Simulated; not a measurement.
# B_i (void) (+2) in a 72-atom cell of MgF2 (P4_2/mnm), part 2 of 2

Wanted: the geometry of B_i (void) at charge +2 in MgF2 (P4_2/mnm), and the states that it brings. We take a cell of 72 host atoms with 1 B put in.

Plane-wave PAW DFT, PBEsol; relaxation and single points of a defect supercell at fixed charge in a uniform background.

So far. Step 2 (Relaxing the atoms, PBEsol): Among the atoms that came to bonding distance: F11–B73 1.44 Å (from 1.84); F40–B73 1.45 Å (from 1.84); F45–B73 1.44 Å (from 1.84).

## 3. Single point on the relaxed structure

Level of this step: plane-wave PAW DFT, PBEsol; single point of a charged defect supercell on the structure relaxed with PBEsol; PAW set soft_1.

The relaxed structure is kept and the sampling changed to a 2×2×2 shifted mesh. This run also reports how far each state near the gap is spread, and the spin density at the nuclei.

The sampling is now a 2×2×2 shifted mesh.

File qp2_M1.point/input.yaml:

```yaml
crystal:
  checkpoint: "../qp2_M1.relax.run"
  host: checkpoint
total_charge: 2
basis:
  ecutwfc: 420
  xc_grid: 2
hamiltonian:
  xc: pbesol
  pseudopotentials: { kind: paw, paw: { folder: soft_1 }, xc_functional: pbe }
kpoints:
  mp_grid: { grid: [2, 2, 2], shift: [0.5, 0.5, 0.5] }
magnetization:
  spin_polarized: true
  initial_magnetization: 1
  spin_locking: { lock_magnetization: hard }
scf:
  occupations: { method: fermi_dirac, width: 0.01 }
  max_iter: 100
output:
  forces: true
  eigenvalues: true
  charged_corrections:
    epsilon: [2.03, 2.03, 2.06]
    static_epsilon: [5.73, 5.73, 4.84]
    defect_position: [0.0, 0.25, 0.25]
  eigenstates: { localisation: true }
  populations: true
  efg: {}
  band_densities: [{ bands: [v1, v1] }, { bands: [c1, c1] }]
  write_density: true
  write_potential: true
  volumetric_format: npy
  elf: true
checkpoint:
  read: "../qp2_M1.relax.run"
  write: "../qp2_M1.point.run"
  compress: false
  write_wavefunctions: false
  write_every: 100000
```

The run is started by

```console
$ dft run input.yaml --threads 4 --pin off --max-ram 15073MiB --backend cpu --events-out ev --progress --plain --runs-dir out
```

Numbers of over 12 decimals in the logs are rounded to 6 here.

The log of the run:

```text
[...]
crystal.checkpoint: the structure is that of <dir>, a `relax` run, at its step 15: its result, under pbesol at a charge of 2 e; 73 atoms read, 0 with a starting moment; crystal.structure_sha256 for this input is
[...]
Crystal: 73 atoms, lattice volume = 791.292 Å³
Basis set: ecut = 420 eV, 15483 PW (Γ), exchange–correlation on 128×128×128 points (8 copies of the dense FFT grid, shifted against one another)
Bands: 362, of which v1, the nominal top of the filled ones, is band 289 counted from 1 (288 counted from 0)
Symmetry: 1 space group operations
[...]
k-points: 4 of 8 (time reversal used)
[...]
Starting moments: Σ|m| = 1 μB on 73 of 73 sites; this step starts from the density that it was given
[...]
SCF iter   4: F=-84591.097511 eV  HF=-84591.097511 eV  |F-HF|=9.75e-10  |Δ(HF+E_count)|=   2.63e-9  Δρ=4.87e-7 (↑4.87e-7 ↓4.40e-7)  dr2=3.32e-9  dr2_m=3.07e-10  M=1.000 μB ∫|m|=1.026 μB  ethr=5.94e-12  ⟨swp⟩=6.9  Hψ=14035  notcnv=0
SCF 1 converged in 4 iterations: F = -84591.097511 eV  dr2 = 3.32e-9
[...]
SCF converged after 4 iterations
Magnetization: 1.0000 μB (289.0000 up, 288.0000 down)
Absolute magnetization: 1.0266 μB (∫|ρ↑−ρ↓|, with the PAW one-centre terms)
[...]
Per-site moments (μB) at R_I (Å): [(0.00212335, 0.784102), (-2.1578756374176503e-5, 0.791724), (0.000312177, 0.784102), [... 70 left out ...]
Free energy (F): -84591.097511 eV
[...]
Internal energy: -84591.097511 eV  (E = F + TS)
E sigma→0 (E₀):  -84591.097511 eV
Fermi energy:    7.325945 (↑ 8.041136, ↓ 5.387275) eV
[...]
--- Forces (eV/Å), atoms counted from 1 ---
  atom   1  Mg     0.00527011    -0.00475686     0.00243796
  atom   2  Mg    -0.00006250    -0.00084908     0.00012062
  [... 2 atoms left out ...]
  atom   5  F     -0.00123635     0.00131976     0.00285948
  atom   6  F     -0.00143638    -0.00005516     0.00027662
  [... 4 atoms left out ...]
  atom  11  F      0.01113584     0.00343140    -0.00845696
  [... 14 atoms left out ...]
  atom  26  Mg    -0.00204360    -0.00409779     0.00550173
  [... 10 atoms left out ...]
  atom  37  Mg    -0.00457917    -0.00100511     0.00770438
  [... 1 atom left out ...]
  atom  39  F      0.00312637    -0.00017508     0.00434579
  atom  40  F     -0.00323786     0.00163945    -0.01330418
  [... 4 atoms left out ...]
  atom  45  F     -0.00194509     0.01090996    -0.00697821
  [... 27 atoms left out ...]
  atom  73  B     -0.01005165    -0.01386317     0.01376649
  max |Σ_I F_I| component: 1.16e-5 eV/Å
--- PAW observables at the nuclei: V_zz in 10²¹ V/m², potentials from the cell's mean, atoms counted from 1 ---
  atom   1  Mg V_zz =    +1.370245   η = 0.3127   by run symmetry: allowed
            electrostatic potential = -1099.942399 V   contact ρ = 7790.709711 e/Å³   contact ρ_s (e/Å³): all electrons +0.122951, valence +0.120998
  [... 6 lines on atoms farther from the defect left out ...]
  atom   5  F  V_zz =    -5.558501   η = 0.5021   by run symmetry: allowed
[...]
atom   6  F  V_zz =    -4.008611   η = 0.5118   by run symmetry: allowed
[...]
atom  11  F  V_zz =   +13.275068   η = 0.3609   by run symmetry: allowed
[...]
atom  26  Mg V_zz =    -1.010067   η = 0.8689   by run symmetry: allowed
[...]
atom  37  Mg V_zz =    +1.602202   η = 0.8019   by run symmetry: allowed
[...]
atom  39  F  V_zz =    -5.200757   η = 0.4674   by run symmetry: allowed
[...]
atom  40  F  V_zz =   +11.512788   η = 0.3291   by run symmetry: allowed
[...]
atom  45  F  V_zz =   +13.024194   η = 0.2424   by run symmetry: allowed
[...]
atom  73  B  V_zz =    -2.019513   η = 0.0606   by run symmetry: allowed
[...]
F Makov-Payne    = n/a  (the rows are of the electrons' constant alone; dft place-levels tells what screens the charge)
[...]
--- Band table (eV; the first three rows and the last of 8) ---
[...]
[... further k-points left out ...]
--- Löwdin populations: 73 sites ---
  site symbol       q [e]    m [muB]
     0     Mg      8.3410     0.0108
     1     Mg      8.3347     0.0021
  [... 2 atoms left out ...]
     4      F      7.7525     0.0192
     5      F      7.7181     0.0498
  [... 4 atoms left out ...]
    10      F      7.3699     0.0307
  [... 14 atoms left out ...]
    25     Mg      8.3390     0.0029
  [... 10 atoms left out ...]
    36     Mg      8.3324     0.0068
  [... 1 atom left out ...]
    38      F      7.7540     0.0115
    39      F      7.3790     0.0243
  [... 4 atoms left out ...]
    44      F      7.3755     0.0196
  [... 27 atoms left out ...]
    72      B      2.5989     0.7650
  spilling = 0.004301 (of n_electrons = 577.000000)
--- Band densities, each state counted as filled ---
  window                                       electrons  max residual (eV)  cut levels
  bands: [v1, v1]                    1.000000 + 1.000000             9.5e-5           0
  bands: [c1, c1]                    1.000000 + 1.000000             9.0e-5           0
```

The job ended after 3.5 min (4 threads of Arm Neoverse V1, shared host; peak memory 5.4 GiB).

Under PBEsol at a 2×2×2 shifted mesh the largest force component on this structure is 0.01 eV/Å.

States next to the filling edge at the first k-point, on the run's own zero (eigenstates.tsv). The participation number counts the atoms that a state is spread over, of 73; bands count from 0.

```
spin  band  energy (eV)  occupation  participation  largest share on  share
down   282        2.118        1.00           20.3               F69   0.14
down   283        2.137        1.00            8.8               F54   0.29
down   284        2.165        1.00           16.2               F65   0.13
down   285        2.210        1.00           15.0               F16   0.17
down   286        2.253        1.00           11.2               F35   0.20
down   287        2.398        1.00           21.4               F72   0.12
down   288        8.375        0.00            4.6               B73   0.44
down   289        9.978        0.00           52.1               B73   0.08
down   290       10.744        0.00           47.8               F45   0.05
down   291       11.005        0.00           56.7               F11   0.03
down   292       11.260        0.00           50.8               B73   0.06
  up   283        2.136        1.00            8.9               F54   0.29
  up   284        2.164        1.00           16.2               F65   0.13
  up   285        2.208        1.00           15.1               F16   0.17
  up   286        2.252        1.00           11.0               F35   0.20
  up   287        2.397        1.00           21.2               F72   0.12
  up   288        6.275        1.00            3.0               B73   0.55
  up   289        9.811        0.00           64.6               B73   0.03
  up   290       10.673        0.00           43.9               F45   0.06
  up   291       10.954        0.00           50.7               F11   0.04
  up   292       11.146        0.00           56.8               F52   0.04
  up   293       11.683        0.00           37.7               B73   0.08
```

Under PBEsol at the first k-point of a 2×2×2 shifted mesh, the highest filled state is spin up, spread over 3 of 73 atoms, and the lowest empty one, 2.10 eV above it, is spin down, spread over 5 of 73 atoms.

Löwdin populations of the atoms near the centre, and their excess over far atoms of the same element, which can also hold differences between inequivalent host sites (the log counts sites from 0):

```
atom  distance from the centre (Å)  electrons  excess
 B73                          0.28      2.599       -
 F45                          1.29      7.375  -0.397
 F11                          1.44      7.370  -0.403
 F40                          1.71      7.379  -0.394
  F6                          2.20      7.718  -0.055
 Mg1                          2.63      8.341   0.001
Mg26                          2.66      8.339  -0.001
 F39                          2.77      7.754  -0.019
```

The largest moments in the atoms' spheres: B73 0.20, F6 0.06, F11 0.04, F40 0.03, F5 0.02, F45 0.02 μB.

Isotropic hyperfine couplings from the contact spin densities (Fermi contact term with core polarisation, no dipolar part), the largest:

```
atom  isotope  distance from the centre (Å)  contact spin density (e/Å³)  A (MHz)
 B73      11B                          0.28                         3.71    789.0
  F6      19F                          2.20                        0.906    565.2
 F11      19F                          1.44                        0.864    538.6
 F40      19F                          1.71                        0.703    438.1
 F45      19F                          1.29                        0.641    399.7
  F5      19F                          2.85                        0.440    274.4
 F39      19F                          2.77                        0.258    161.1
 F46      19F                          2.89                       0.0400     24.9
 F47      19F                          3.41                       0.0329     20.5
 F24      19F                          3.36                       0.0247     15.4
```

Spin density in the ac plane at fractional y = 0.250, through the centre, with atoms of Mg and B within 0.45 Å of it.

Values in e/Å³, 13 rows by 16 columns, each cell a mean:
```
0.00 0.00 0.00 0.00 0.00 0.00 0.00 0.00 0.00 0.00 0.00 0.00 0.00 0.00 0.00 0.00
0.00 0.00 0.00 0.00 0.00 0.00 0.00 0.00 0.00 0.00 0.00 0.00 0.00 0.00 0.00 0.00
0.00 0.00 0.00 0.00 0.00 0.00 0.00 0.00 0.00 0.00 0.00 0.00 0.00 0.00 0.00 0.00
0.00 0.00 0.00 0.00 0.00 0.00 0.00 0.00 0.00 0.00 0.00 0.00 0.00 0.00 0.00 0.00
0.00 0.00 0.00 0.00 0.00 0.00 0.00 0.00 0.00 0.00 0.00 0.00 0.00 0.00 0.00 0.00
0.00 0.00 0.00 0.00 0.00 0.00 0.00 0.00 0.00 0.00 0.00 0.00 0.00 0.00 0.00 0.00
0.00 0.00 0.00 0.00 0.00 0.00 0.00 0.00 0.00 0.00 0.00 0.00 0.00 0.00 0.00 0.00
0.00 0.00 0.00 0.00 0.00 0.00 0.00 0.00 0.00 0.00 0.00 0.00 0.00 0.00 0.00 0.00
0.00 0.00 0.00 0.00 0.00 0.00 0.00 0.00 0.00 0.00 0.00 0.00 0.00 0.00 0.00 0.00
0.17 0.09 0.01 0.00 0.00 0.00 0.00 0.00 0.00 0.00 0.00 0.00 0.00 0.00 0.00 0.05
0.51 0.20 0.04 0.00 0.00 0.00 0.00 0.00 0.00 0.00 0.00 0.00 0.00 0.00 0.03 0.25
0.11 0.06 0.01 0.00 0.00 0.00 0.00 0.00 0.00 0.00 0.00 0.00 0.00 0.00 0.01 0.07
0.01 0.00 0.00 0.00 0.00 0.00 0.00 0.00 0.00 0.00 0.00 0.00 0.00 0.00 0.00 0.01
```
Columns run along a (9.3 Å), rows up along c (9.2 Å). Atoms in or near the plane, at fractional coordinates: Mg at (0.27, 0.15), Mg at (0.26, 0.51), Mg at (0.25, 0.83), Mg at (0.71, 0.15), Mg at (0.74, 0.51), Mg at (0.75, 0.83), B at (0.99, 0.24).

ELF in the ac plane at fractional y = 0.250, through the centre, with atoms of Mg and B within 0.45 Å of it. It is the smooth field of the valence electrons, not physical close to the nuclei.

Values, 13 rows by 16 columns, each cell a mean:
```
0.02 0.16 0.37 0.19 0.08 0.34 0.32 0.07 0.02 0.20 0.36 0.15 0.11 0.36 0.27 0.04
0.01 0.03 0.05 0.22 0.24 0.09 0.04 0.02 0.01 0.03 0.05 0.21 0.24 0.10 0.04 0.02
0.01 0.03 0.05 0.24 0.25 0.09 0.04 0.02 0.01 0.03 0.04 0.22 0.24 0.11 0.04 0.02
0.03 0.24 0.41 0.18 0.09 0.32 0.29 0.06 0.02 0.20 0.36 0.16 0.10 0.37 0.34 0.07
0.05 0.42 0.63 0.31 0.10 0.42 0.40 0.10 0.03 0.27 0.46 0.20 0.16 0.59 0.55 0.14
0.01 0.09 0.16 0.17 0.21 0.11 0.07 0.02 0.01 0.05 0.08 0.19 0.20 0.15 0.15 0.03
0.01 0.02 0.03 0.26 0.25 0.14 0.04 0.03 0.01 0.04 0.06 0.27 0.28 0.08 0.02 0.01
0.05 0.20 0.17 0.06 0.13 0.23 0.16 0.03 0.01 0.10 0.21 0.15 0.08 0.16 0.29 0.12
0.21 0.54 0.49 0.09 0.31 0.62 0.48 0.10 0.04 0.36 0.63 0.45 0.09 0.55 0.74 0.50
0.29 0.45 0.22 0.05 0.12 0.26 0.18 0.03 0.02 0.15 0.30 0.19 0.06 0.33 0.53 0.42
0.91 0.78 0.14 0.21 0.26 0.15 0.05 0.04 0.01 0.02 0.16 0.24 0.22 0.04 0.16 0.58
0.63 0.31 0.12 0.16 0.23 0.12 0.05 0.02 0.01 0.04 0.13 0.23 0.17 0.16 0.12 0.36
0.04 0.23 0.50 0.27 0.08 0.33 0.33 0.07 0.03 0.25 0.39 0.15 0.18 0.58 0.45 0.08
```
Columns run along a (9.3 Å), rows up along c (9.2 Å). Atoms in or near the plane, at fractional coordinates: Mg at (0.27, 0.15), Mg at (0.26, 0.51), Mg at (0.25, 0.83), Mg at (0.71, 0.15), Mg at (0.74, 0.51), Mg at (0.75, 0.83), B at (0.99, 0.24).

Valence density in the ac plane at fractional y = 0.250, through the centre, with atoms of Mg and B within 0.45 Å of it. It is the smooth field of the valence electrons, not physical close to the nuclei.

Ten steps, logarithmic in the rise over the least value, from '_' (0 e/Å³) to '@' (22 e/Å³), each cell a mean:
```
______................__________......__........____
________............____________..............______
__________==**++::__________________--****::________
________..##@@@@==________________..**@@@@++________
________..**@@%%==________________..++%%%%==________
________..::==--..________________..::====..________
______................__________................____
____..::::........::..________....::......::::::..__
____..::::............__________..........::::..____
______......::::....______________....::........____
__________==####==________________..++##**..________
__________**@@@@**..______________::%%@@%%--________
__________==####==________________..**%%**..________
____________::::..________________....::..__________
__........____........__________......____....::....
..::::::..____..::::..________..::::....__..--==--::
::::::::..____..::::..________..::::....__..--====--
::::::..______......____________......____..::------
--::....__..====::________________::++==..__..::::::
::::..____==%%%%**..____________..**@@%%==____....::
......____==%%@@**..____________..**@@@@++______....
__________::++++--________________--**++::....______
______..............____________................____
____....::............__________..........::::..____
```
Columns run along a (9.3 Å), rows up along c (9.2 Å). Atoms in or near the plane, at fractional coordinates: Mg at (0.27, 0.15), Mg at (0.26, 0.51), Mg at (0.25, 0.83), Mg at (0.71, 0.15), Mg at (0.74, 0.51), Mg at (0.75, 0.83), B at (0.99, 0.24).

From the caveats of place-levels on the PBEsol run of this state at a 2×2×2 shifted mesh, each cut to its opening words:

- charge +2 (1 μB): it parts from the run at its places by a charge that spreads by about 2.4 Å along one vector (1.6 Å or more is wide), by its potential at epsilon [2.03, 2.03, [...]
- charge +2 (1 μB): its displacements don't fall off away from the defect: farther atoms stand 0.066 Å off the host's places
- charge +2 (1 μB): flagged: stability check not made

## 4. What came out

```json
{
 "charge": "+2",
 "total moment": "1.00 μB, locked in the input",
 "energy gained in the first finished relaxation of this state as set up": "6.63 eV, from the start as set up",
 "largest displacement from the places given at the start": "0.56 Å",
 "neighbours of B73": "F 1.44, F 1.44, F 1.45, F 2.39, Mg 2.68, Mg 2.71, F 2.71, Mg 2.72, F 2.72 Å",
 "correction by place-levels, image charge and alignment (PBEsol)": "1.85 eV",
 "highest filled state at the first k-point": "spin up, spread over 3 of 73 atoms",
 "lowest empty state at the first k-point": "2.10 eV above it, spin down, spread over 5 of 73 atoms",
 "largest contact hyperfine coupling": "789 MHz (11B, B73)"
}
```

What this shows: At charge +2 the cell relaxes by 6.63 eV from its start (a figure that depends in part on that start) in its first finished relaxation; after the last one (PBEsol) atoms stand up to 0.56 Å from the places given at the start; at the first k-point the highest filled state is spread over 3 of 73 atoms and the lowest empty one lies 2.10 eV above it. place-levels (PBEsol) holds charge +2 at 1 μB, and puts (+2/+1) at 3.43 eV above the valence top, with a gap of 6.89 eV. The energy fell by 6.627 eV from the randomly displaced start; against the sites as typed, F45 ends farthest off, by 0.56 Å, once the mean shift is taken out. Against a neutral run at the same places, place-levels reads the difference in charge as wide (2.44 Å where it is widest against the cell, wide from 1.61 Å); the carrier so read can be that of either run. What this leaves open: PBEsol makes the gap too small and tends to spread out bound carriers.

[Logs are printed without paths, hosts, clocks, repeated set-up lines and the standing remarks that a program may print on its own settings, such as how far it seeks lower states.]

[Hosts, paths, dates, database ids (printed as entryN), source tags and the programs' standing remarks are cut or masked in the printed files.]

[A defect's name tells the site on which it was built; relaxed atoms can leave that site.]

[For some hosts the program warned that the k-mesh of the response run may be too coarse for force constants and the static dielectric constant; such warnings are not shown here.]
